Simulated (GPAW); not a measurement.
# Li2HN (Imm2): changed settings of a GW run in GPAW

What do changed inputs do to GW on Li2HN (Imm2)?

Calculated with GPAW 26.7.0; LDA and many-body steps on it, plane waves.

**1. The structure**

The structure is orthorhombic, space group Imm2 (No. 44). Conventional cell: a = 3.546 Å, b = 5.415 Å, c = 3.455 Å, α = 90.00°, β = 90.00°, γ = 90.00°. Li has 1 H at 1.82 Å and 3 N at 2.11 to 2.14 Å nearest. H has 1 N at 1.03 Å and 2 Li at 1.82 Å nearest. Nearest to N lie 1 H at 1.03 Å and 6 Li at 2.11 to 2.14 Å. Farther neighbours and most contacts between anions are not listed.

As a file:

```
Li H N
1.0
    -1.77320    2.70738    1.72757
     1.77319   -2.70737    1.72757
     1.77320    2.70738   -1.72757
Li H N
2 1 1
Direct
  0.80591 0.52204 0.28387
  0.23816 0.52204 0.71613
  0.23749 0.23749 0.00000
  0.93844 0.93844 0.00000
```

The cell and positions are those that the Materials Project relaxed with its own functionals (PBE, PBE+U or r2SCAN), kept fixed.

**2. Base**

This step: GPAW 26.7.0; G0W0 on LDA, plane waves, PAW.

Now the one-shot GW correction: screening in the RPA, then the self-energy of the levels asked for.

run.py reads:

```python
import json
import numpy as np
from gpaw.mpi import world
from gpaw.response.g0w0 import G0W0

gw = G0W0('full.gpw',
    filename='gw',
    kpts=[0, 17],
    bands=(2, 6),
    ecut=39,
    nbands=18,
    integrate_gamma='WS',
    ppa=True)
gw.calculate()
res = {mode: {k: v for k, v in r.items() if k != 'sigma_eskwn'}
       for mode, r in gw.all_results.items()}

if world.rank == 0:
    with open('result.json', 'w') as f:
        json.dump(res, f, default=lambda x: x.tolist())
```

On the command line:

```bash
> mpirun -n 4 gpaw python run.py
```

Numbers of over 12 decimals in the logs are rounded to 6 here.

Log:

```text
Using integrator: PointIntegrator
FrequencyGridDescriptor(from 0.000+0.000j to 0.000+27.211j eV, 2 points)
Nonperiodic BCs:  [False False False]
Using integrator: PointIntegrator
FrequencyGridDescriptor(from 0.000+0.000j to 0.000+27.211j eV, 2 points)
Nonperiodic BCs:  [False False False]
  ___  _ _ _
 |   || | | |
 | | || | | |
 |__ ||_____|
 |___|

BZ k-points: Symmetries present (total): 4

  [... matrices ...]
64 k-points: 4 x 4 x 4 Monkhorst-Pack grid + [1/8,1/8,1/8]
18 k-points in the irreducible part of the Brillouin zone
       k-points in crystal coordinates                weights
   0:     0.00000000    0.00000000    0.00000000          1/64
   1:     0.25000000   -0.25000000   -0.25000000          2/64
   2:     0.25000000   -0.25000000    0.00000000          4/64
   3:     0.25000000   -0.25000000    0.25000000          2/64
   4:     0.25000000    0.00000000   -0.25000000          4/64
   5:     0.25000000    0.00000000    0.00000000          4/64
   6:     0.25000000    0.25000000   -0.25000000          2/64
   7:     0.25000000    0.25000000    0.25000000          2/64
   8:     0.50000000    0.00000000    0.00000000          2/64
   9:     0.50000000    0.00000000    0.25000000          8/64
          ...
  17:     0.50000000    0.50000000    0.50000000          1/64

Distributing spins, k-points and bands (1 x 2 x 4) over 4 processes
Number of blocks: 1

Quasi particle states:
k-points (IBZ indices): [0, 17]
Band range: (2, 6)
  [... matrices ...]
Computational parameters:
Plane wave cut-off: 39 eV
Number of bands: 18
Coulomb cutoff: None
Broadening: 0.1 eV

fxc modes: GW
Kernel: RPA
Using Godby-Needs plasmon-pole approximation:
  Fitting energy: i*E0, E0 = 1.000 Hartree
Summing all q:

Calculating screened Coulomb potential
No Coulomb truncation
FrequencyGridDescriptor(from 0.000+0.000j to 0.000+27.211j eV, 2 points)
Removing empty qpoint cache files...

Calculating chi0 body with:
    Ground state adapter containing:
    Number of spins: 1
    Number of kpoints: 64
    Number of irreducible kpoints: 18
    Number of completely occupied states: 4
    Number of partially occupied states: 4
    Occupied states memory: 0.565247 M / cpu

    Linear response parametrization:
    q_c: [0.0, 0.0, 0.0]
    Number of frequency points: 2
    Planewave cutoff: 39.0
    Number of bands: 18
    Number of planewaves: 15
    Broadening (eta): 1e-06
    comm.size: 4
    kncomm.size: 4
    blockcomm.size: 1

    Memory estimate of potentially large arrays:
        chi0_wGG: 0.00686646 M / cpu
Integrating chi0 body.

Symmetries of q_c:
    Direct symmetries (Uq -> q): 4
    Indirect symmetries (TUq -> q): 4
In total 8 allowed symmetries.

  [... matrices ...]
18 groups of equivalent kpoints. 71.875% reduction.

Integral kind: response function
Integrating chi0 head and wings.

Symmetries of q_c:
    Direct symmetries (Uq -> q): 4
    Indirect symmetries (TUq -> q): 4
In total 8 allowed symmetries.

  [... matrices ...]
18 groups of equivalent kpoints. 71.875% reduction.

Integral kind: response function wings

Calculating chi0 body with:
    Ground state adapter containing:
    Number of spins: 1
    Number of kpoints: 64
    Number of irreducible kpoints: 18
    Number of completely occupied states: 4
    Number of partially occupied states: 4
    Occupied states memory: 0.565247 M / cpu

    Linear response parametrization:
[... the further q-points ...]

Results:
f:      Occupation numbers
eps:     KS-eigenvalues [eV]
vxc:     KS vxc [eV]
exx:     Exact exchange [eV]
sigma:   Self-energies [eV]
dsigma:  Self-energy derivatives
Z:       Renormalization factors
qp:      QP-energies [eV]

k-point 0 (0): (0.000, 0.000, 0.000)                GW
band       f     eps     vxc     exx   sigma  dsigma       Z      qp
                                                                   GW
   2   1.000   1.488 -16.703 -20.425   3.496  -0.269   0.788   1.310
   3   1.000   1.522 -16.704 -20.591   3.630  -0.271   0.787   1.319
   4   0.000   4.339 -11.528  -6.910  -3.137  -0.210   0.826   5.562
   5   0.000   8.494  -9.980  -4.517  -3.206  -0.202   0.832  10.372

k-point 1 (17): (0.500, 0.500, 0.500)                GW
band       f     eps     vxc     exx   sigma  dsigma       Z      qp
                                                                   GW
   2   1.000  -0.544 -14.335 -18.977   3.574  -0.283   0.779  -1.376
   3   1.000   0.192 -14.833 -19.060   3.617  -0.279   0.782  -0.285
   4   0.000   4.163  -9.620  -4.947  -3.053  -0.200   0.833   5.513
   5   0.000   9.917 -11.087  -5.369  -3.469  -0.221   0.819  11.759
```

It took 6.9 s on 4 MPI ranks of Arm Neoverse V2, shared host; peak memory 0.85 GiB.

Numbers from this step:

* G0W0 gap on the points computed: 4.194 eV
* least direct G0W0 gap on the computed points: 4.243 eV
* Z at the valence top: 0.7870
* Z at the conduction bottom: 0.8334
* starting gap on the mesh: 2.641 eV
* k of the valence top: 0, 0, 0
* k of the conduction bottom: 0.5, 0.5, 0.5

The gap on the mesh goes from 2.64 eV to 4.19 eV, a correction of +1.55 eV.

**3. Treatment of q = 0**

Changes to run.py since step 2:

```diff
@@ -9,5 +9,5 @@
     bands=(2, 6),
-    ecut=39,
-    nbands=18,
-    integrate_gamma='WS',
+    ecut=52,
+    nbands=28,
+    integrate_gamma='reciprocal',
     ppa=True)
```

On the command line:

```bash
> mpirun -n 4 gpaw python run.py
```

Log:

```text
Using integrator: PointIntegrator
FrequencyGridDescriptor(from 0.000+0.000j to 0.000+27.211j eV, 2 points)
Nonperiodic BCs:  [False False False]
Using integrator: PointIntegrator
FrequencyGridDescriptor(from 0.000+0.000j to 0.000+27.211j eV, 2 points)
Nonperiodic BCs:  [False False False]
  ___  _ _ _
 |   || | | |
 | | || | | |
 |__ ||_____|
 |___|

BZ k-points: Symmetries present (total): 4

  [... matrices ...]
64 k-points: 4 x 4 x 4 Monkhorst-Pack grid + [1/8,1/8,1/8]
18 k-points in the irreducible part of the Brillouin zone
       k-points in crystal coordinates                weights
   0:     0.00000000    0.00000000    0.00000000          1/64
   1:     0.25000000   -0.25000000   -0.25000000          2/64
   2:     0.25000000   -0.25000000    0.00000000          4/64
[...]
9:     0.50000000    0.00000000    0.25000000          8/64
          ...
  17:     0.50000000    0.50000000    0.50000000          1/64

Distributing spins, k-points and bands (1 x 2 x 4) over 4 processes
Number of blocks: 1

Quasi particle states:
k-points (IBZ indices): [0, 17]
Band range: (2, 6)
  [... matrices ...]
Computational parameters:
Plane wave cut-off: 52 eV
Number of bands: 28
Coulomb cutoff: None
Broadening: 0.1 eV

fxc modes: GW
Kernel: RPA
Using Godby-Needs plasmon-pole approximation:
  Fitting energy: i*E0, E0 = 1.000 Hartree
Summing all q:

Calculating screened Coulomb potential
No Coulomb truncation
FrequencyGridDescriptor(from 0.000+0.000j to 0.000+27.211j eV, 2 points)
Removing empty qpoint cache files...

Calculating chi0 body with:
    Ground state adapter containing:
    Number of spins: 1
    Number of kpoints: 64
    Number of irreducible kpoints: 18
    Number of completely occupied states: 4
    Number of partially occupied states: 4
[...]
Number of frequency points: 2
    Planewave cutoff: 52.0
    Number of bands: 28
    Number of planewaves: 27
    Broadening (eta): 1e-06
    comm.size: 4
    kncomm.size: 4
    blockcomm.size: 1

    Memory estimate of potentially large arrays:
        chi0_wGG: 0.022247 M / cpu
Integrating chi0 body.

Symmetries of q_c:
    Direct symmetries (Uq -> q): 4
    Indirect symmetries (TUq -> q): 4
In total 8 allowed symmetries.

  [... matrices ...]
18 groups of equivalent kpoints. 71.875% reduction.

Integral kind: response function
Integrating chi0 head and wings.

Symmetries of q_c:
    Direct symmetries (Uq -> q): 4
    Indirect symmetries (TUq -> q): 4
In total 8 allowed symmetries.

  [... matrices ...]
18 groups of equivalent kpoints. 71.875% reduction.

Integral kind: response function wings

Calculating chi0 body with:
    Ground state adapter containing:
    Number of spins: 1
    Number of kpoints: 64
    Number of irreducible kpoints: 18
    Number of completely occupied states: 4
    Number of partially occupied states: 4
    Occupied states memory: 0.565247 M / cpu

    Linear response parametrization:
[... the further q-points ...]

Results:
f:      Occupation numbers
eps:     KS-eigenvalues [eV]
vxc:     KS vxc [eV]
exx:     Exact exchange [eV]
sigma:   Self-energies [eV]
dsigma:  Self-energy derivatives
Z:       Renormalization factors
qp:      QP-energies [eV]

k-point 0 (0): (0.000, 0.000, 0.000)                GW
band       f     eps     vxc     exx   sigma  dsigma       Z      qp
                                                                   GW
   2   1.000   1.488 -16.703 -20.425   3.164  -0.268   0.789   1.048
   3   1.000   1.522 -16.704 -20.591   3.317  -0.269   0.788   1.072
   4   0.000   4.339 -11.528  -6.910  -3.160  -0.205   0.830   5.547
[...]
k-point 1 (17): (0.500, 0.500, 0.500)                GW
band       f     eps     vxc     exx   sigma  dsigma       Z      qp
                                                                   GW
[...]
4   0.000   4.163  -9.620  -4.947  -3.106  -0.195   0.837   5.474
   5   0.000   9.917 -11.087  -5.369  -3.625  -0.214   0.823  11.641
```

Elapsed: 8.9 s, on 4 MPI ranks; peak memory 0.89 GiB; 35 s of CPU time.

This step gave:

- G0W0 gap on the points computed: 4.402 eV
- least direct G0W0 gap on the computed points: 4.475 eV
- Z at the valence top: 0.7880
- Z at the conduction bottom: 0.8370
- starting gap on the mesh: 2.641 eV
- k of the valence top: 0, 0, 0
- k of the conduction bottom: 0.5, 0.5, 0.5

Against G0W0 in GPAW (4×4×4 mesh, 18 bands, screening to 39 eV, Godby-Needs plasmon pole), the gap moves by +0.208 eV.

**4. Response cutoff of 2 eV**

Changes to run.py since step 3:

```diff
@@ -9,5 +9,5 @@
     bands=(2, 6),
-    ecut=52,
-    nbands=28,
-    integrate_gamma='reciprocal',
+    ecut=2,
+    nbands=24,
+    integrate_gamma='WS',
     ppa=True)
```

On the command line:

```bash
> mpirun -n 4 gpaw python run.py
```

Log:

```text
Using integrator: PointIntegrator
FrequencyGridDescriptor(from 0.000+0.000j to 0.000+27.211j eV, 2 points)
Nonperiodic BCs:  [False False False]
Using integrator: PointIntegrator
FrequencyGridDescriptor(from 0.000+0.000j to 0.000+27.211j eV, 2 points)
Nonperiodic BCs:  [False False False]
  ___  _ _ _
 |   || | | |
 | | || | | |
 |__ ||_____|
 |___|

BZ k-points: Symmetries present (total): 4

  [... matrices ...]
64 k-points: 4 x 4 x 4 Monkhorst-Pack grid + [1/8,1/8,1/8]
18 k-points in the irreducible part of the Brillouin zone
       k-points in crystal coordinates                weights
   0:     0.00000000    0.00000000    0.00000000          1/64
   1:     0.25000000   -0.25000000   -0.25000000          2/64
   2:     0.25000000   -0.25000000    0.00000000          4/64
[...]
9:     0.50000000    0.00000000    0.25000000          8/64
          ...
  17:     0.50000000    0.50000000    0.50000000          1/64

Distributing spins, k-points and bands (1 x 2 x 4) over 4 processes
Number of blocks: 1

Quasi particle states:
k-points (IBZ indices): [0, 17]
Band range: (2, 6)
  [... matrices ...]
Computational parameters:
Plane wave cut-off: 2 eV
Number of bands: 24
Coulomb cutoff: None
Broadening: 0.1 eV

fxc modes: GW
Kernel: RPA
Using Godby-Needs plasmon-pole approximation:
  Fitting energy: i*E0, E0 = 1.000 Hartree
Summing all q:

Calculating screened Coulomb potential
No Coulomb truncation
FrequencyGridDescriptor(from 0.000+0.000j to 0.000+27.211j eV, 2 points)
Removing empty qpoint cache files...

Calculating chi0 body with:
    Ground state adapter containing:
    Number of spins: 1
    Number of kpoints: 64
    Number of irreducible kpoints: 18
    Number of completely occupied states: 4
    Number of partially occupied states: 4
    Occupied states memory: 0.565247 M / cpu

    Linear response parametrization:
    q_c: [0.0, 0.0, 0.0]
    Number of frequency points: 2
    Planewave cutoff: 2.0
    Number of bands: 24
    Number of planewaves: 1
    Broadening (eta): 1e-06
    comm.size: 4
    kncomm.size: 4
    blockcomm.size: 1

    Memory estimate of potentially large arrays:
        chi0_wGG: 3.0517578125e-05 M / cpu
Integrating chi0 body.

Symmetries of q_c:
    Direct symmetries (Uq -> q): 4
    Indirect symmetries (TUq -> q): 4
In total 8 allowed symmetries.

  [... matrices ...]
18 groups of equivalent kpoints. 71.875% reduction.

Integral kind: response function
Integrating chi0 head and wings.

Symmetries of q_c:
    Direct symmetries (Uq -> q): 4
    Indirect symmetries (TUq -> q): 4
In total 8 allowed symmetries.

  [... matrices ...]
18 groups of equivalent kpoints. 71.875% reduction.

Integral kind: response function wings

Calculating chi0 body with:
    Ground state adapter containing:
    Number of spins: 1
    Number of kpoints: 64
    Number of irreducible kpoints: 18
    Number of completely occupied states: 4
    Number of partially occupied states: 4
    Occupied states memory: 0.565247 M / cpu

    Linear response parametrization:
    q_c: [0.25, -0.25, -0.25]
    Number of frequency points: 2
    Planewave cutoff: 2.0
    Number of bands: 24
    Number of planewaves: 0
    Broadening (eta): 1e-06
    comm.size: 4
    kncomm.size: 4
    blockcomm.size: 1

    Memory estimate of potentially large arrays:
        chi0_wGG: 0.0 M / cpu

--- the script ended with ---
ValueError: zero-size array to reduction operation maximum which has no identity
```

It took 12 s on 4 MPI ranks; peak memory 0.85 GiB.

The run stopped with an error after 12 s.

The program's words: ValueError: zero-size array to reduction operation maximum which has no identity

The fault put into this input: response cutoff of 2 eV.

**5. Side by side**

Times are wall times on 4 MPI ranks of Arm Neoverse V2, shared host, good to a factor of about two.

```
               run   mesh  bands  screening cutoff (eV)  DFT gap (eV)  gap on the mesh (eV)  direct (eV)   time
              base  4×4×4     18                     39         2.641                 4.194        4.243  6.9 s
treatment of q = 0  4×4×4     28                     52         2.641                 4.402        4.475  8.9 s
```

**6. Results**

| Property | Result |
| --- | --- |
| base | 4.194 eV |
| treatment of q = 0 | 4.402 eV |
| known limits | not at the basis limit; coarse k mesh |

In words: Treatment of q = 0: +0.208 eV against base (keys changed: ecut_chi, nbands and integrate_gamma; the shift is their joint effect). Bands and cutoff are finite, so the gap is not at the basis limit. The miss can reach some tenths of an eV and take either sign; the mesh is an error of its own. These stock PAW sets were not made for GW. In the G0W0 runs levels were corrected at 2 k points alone, so a gap called «on the mesh» is the least over those, and an edge elsewhere would be missed. The 4×4×4 mesh is coarse for this cell, which bears on the long-range parts of exchange and screening.

[Paths, hosts, dates, memory and timing lines, banners, echoed tables and standing remarks are left out of the program output.]

[Logs are printed without paths, hosts, clocks, repeated set-up lines and the standing remarks that a program may print on its own settings, such as how far it seeks lower states.]

[Runs of the session that timed out or met a known fault of the program may be left out.]

[Hosts, paths, dates, database ids (printed as entryN), source tags and the programs' standing remarks are cut or masked in the printed files.]
